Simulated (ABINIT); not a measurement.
Planning a run of ABINIT 10.8.3 on Te2W (P6_3/mmc). The input:

```
acell 3*1.0 Angstrom
rprim 
  3.561546647824 -0.000000000006 0.000000000000
  -1.780773323907 3.084389873782 0.000000000000
  0.000000000000 0.000000000000 14.847225700000
ntypat 2
znucl 52 74
natom 6
typat 1 1 1 1 2 2
xred 
  0.333333333333 0.666666666667 0.870815100000
  0.666666666667 0.333333333333 0.129184900000
  0.666666666667 0.333333333333 0.370815100000
  0.333333333333 0.666666666667 0.629184900000
  0.333333333333 0.666666666667 0.250000000000
  0.666666666667 0.333333333333 0.750000000000
pp_dirpath "pseudos"
pseudos "Te.upf, W.upf"
ecut 34
ngkpt 3 3 1
nshiftk 1
shiftk 0 0 0
kptopt 1
chksymbreak 0
istwfk *1
occopt 1
irdwfk 1
optdriver 3
nband 125
ecuteps 5.6
inclvkb 2
awtr 1
symchi 1
indata_prefix "in"
outdata_prefix "out"
tmpdata_prefix "tmp"
```

```sh
OMP_NUM_THREADS=1 mpirun -n 8 abinit run.abi > log
```

Estimate wall time and host memory on 8 MPI ranks of Intel Xeon Platinum 8488C (Sapphire Rapids), shared host.

It took 68 s; on shared hardware allow 34 s to 2.3 min. Peak host memory was 3.3 GiB.

[Paths, hosts, dates, memory and timing lines, banners, echoed tables and standing remarks are left out of the program output.]

[Logs are printed without paths, hosts, clocks, repeated set-up lines and the standing remarks that a program may print on its own settings, such as how far it seeks lower states.]

[Runs of the session that timed out or met a known fault of the program may be left out.]

[Hosts, paths, dates, database ids (printed as entryN), source tags and the programs' standing remarks are cut or masked in the printed files.]

[G0W0 gaps are taken among the corrected bands and points alone; a level outside them can change the order at an edge.]

[Where the unnamed code stands beside ABINIT at settings called matched, ABINIT's density can come from a denser mesh and the files from another edition; pairs whose starting gaps differed by over 0.03 eV were left out, so agreement reads better than it is.]
